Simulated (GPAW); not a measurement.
Consider Ag2O3 (Pn-3m).

```xyz
10
Lattice="4.9040 0.0000 0.0000 0.0000 4.9040 0.0000 0.0000 0.0000 4.9040" Properties=species:S:1:pos:R:3 pbc="T T T"
Ag    3.6780    1.2260    3.6780
Ag    3.6780    3.6780    1.2260
Ag    1.2260    3.6780    3.6780
Ag    1.2260    1.2260    1.2260
O     0.0000    0.0000    2.4520
O     0.0000    2.4520    2.4520
O     2.4520    2.4520    0.0000
O     0.0000    2.4520    0.0000
O     2.4520    0.0000    2.4520
O     2.4520    0.0000    0.0000
```

Absorber: atom 5, with 4 Ag at 2.12 Å (tetrahedral, site symmetry -42m). Method: GPAW, PBE, excited-electron core hole (neutral cell), 20-atom cell with 6.9 Å between holes, 4×4×4 k points, dipole transitions, Gaussian full width 0.9 eV up to 4 eV, rising linearly to 3.5 eV at 25 eV.

Predict the near-edge structure at the O K edge.

Main maxima up to 24 eV above the zero (height): 0.2 eV (3.51), 4.8 eV (1.13), 8.5 eV (1.88) and 16.1 eV (1.58). A K edge sees empty p states on the absorber. The total-energy difference is 536.92 eV. One term is added: -8.91 eV, since the hole is spin-paired here and a spin-polarised one costs that much less in the free atom (computed apart). The photon energy is then 528.01 eV. The functional leaves an error of a few eV in such absolute values.

The O K spectrum (energy from the lowest empty level; intensity scaled to a mean of 1 over the first 20 eV):

```
E (eV)  intensity
  -2.0       0.00
  -1.4       0.00
  -0.8       0.18
  -0.2       2.24
   0.4       3.05
   1.0       0.49
   1.6       0.01
   2.2       0.00
   2.8       0.04
   3.4       0.16
   4.0       0.59
   4.6       1.06
   5.2       0.94
   5.8       0.36
   6.4       0.31
   7.0       0.85
   7.6       1.50
   8.2       1.84
   8.8       1.82
   9.4       1.38
  10.0       0.88
  10.6       0.67
  11.2       0.72
  11.8       0.84
  12.4       0.95
  13.0       1.07
  13.6       1.17
  14.2       1.24
  14.8       1.35
  15.4       1.49
  16.0       1.58
  16.6       1.51
  17.2       1.30
  17.8       1.07
  18.4       0.93
  19.0       0.87
  19.6       0.83
  20.2       0.78
  20.8       0.74
  21.4       0.78
  22.0       0.89
  22.6       1.07
  23.2       1.24
  23.8       1.36
  24.4       1.40
  25.0       1.38
  25.6       1.32
  26.2       1.22
  26.8       1.10
  27.4       0.98
  28.0       0.85
  28.6       0.74
  29.2       0.65
  29.8       0.59
  30.4       0.56
  31.0       0.56
  31.6       0.58
```

The unit cell's mesh shows no gap over 0.35 eV. That is right for a metallic compound; for a small-gap or correlated insulator it would be the fault of the functional or of the assumed magnetic order, and the hole would be screened too well. The mesh is coarse (0.32 Å⁻¹ between points), so small maxima may be mesh ripples. The structure is a published determination, not relaxed.

Wall times of the underlying runs (GPAW, PBE, Ag2O3, cutoff 500 eV), all on 4 MPI ranks of Arm Neoverse V2, shared host:

| run | atoms | k-mesh | spectrum's k-mesh | empty bands | core hole | wall time |
| --- | --- | --- | --- | --- | --- | --- |
| SCF | 10 | 5×5×5 | – | – | – | 22 s |
| core-level spectrum | 20 | 4×4×4 | 4×4×4 | 143 | XCH | 6.9 min |

[Banner, clock and machine lines of the logs are left out without a mark of their own.]

[Logs are printed without paths, hosts, clocks, repeated set-up lines and the standing remarks that a program may print on its own settings, such as how far it seeks lower states.]

[Hosts, paths, dates, database ids (printed as entryN), source tags and the programs' standing remarks are cut or masked in the printed files.]

[Lists of maxima count a maximum above −3 eV only where it reaches 4 % of the highest in the window and stands out from its surroundings by 2 % of it (1.5 % where it reaches 55 %); shoulders and weaker maxima are passed over, and of the rest the first, up to two pre-edge ones and the few strongest are named.]
